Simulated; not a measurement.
# Direct or indirect: RbBr (Fm-3m)

```xyz
2
Lattice="0.0000 3.4270 3.4270 3.4270 0.0000 3.4270 3.4270 3.4270 0.0000" Properties=species:S:1:pos:R:3 pbc="T T T"
Rb    0.0000    0.0000    0.0000
Br    3.4270    3.4270    3.4270
```

Method: PBE, independent particles, without spin-orbit coupling, line width 0.15 eV (Gaussian). The band structure gives a fundamental gap of 4.36 eV. The spectrum of vertical transitions near the edge:

| E (eV) | Im ε, E ∥ xyz |
| --- | --- |
| 3.90 | 0.00 |
| 4.02 | 0.00 |
| 4.14 | 0.00 |
| 4.26 | 0.03 |
| 4.38 | 0.13 |
| 4.50 | 0.27 |
| 4.62 | 0.39 |
| 4.74 | 0.48 |
| 4.86 | 0.55 |
| 4.98 | 0.61 |
| 5.10 | 0.66 |
| 5.22 | 0.72 |
| 5.34 | 0.77 |
| 5.46 | 0.82 |
| 5.58 | 0.89 |

**Question.** Is the gap direct or indirect, and about where do vertical transitions set in?

**Answer.** Direct: the band path has its least direct gap at the fundamental one, 4.36 eV, and the curves rise from there. Lines are broadened by 0.15 eV, which spreads the edge.

What the underlying runs cost (PBE, RbBr, 2 atoms, k-mesh 6×6×6, cutoff 420 eV), all on 4 threads of Arm Neoverse V1, shared host:

| run | dense mesh | wall time |
| --- | --- | --- |
| SCF and bands | – | 0.86 s |
| SCF and optical response | 8×8×8 | 5.5 s |

[Logs are printed without paths, hosts, clocks, repeated set-up lines and the standing remarks that a program may print on its own settings, such as how far it seeks lower states.]
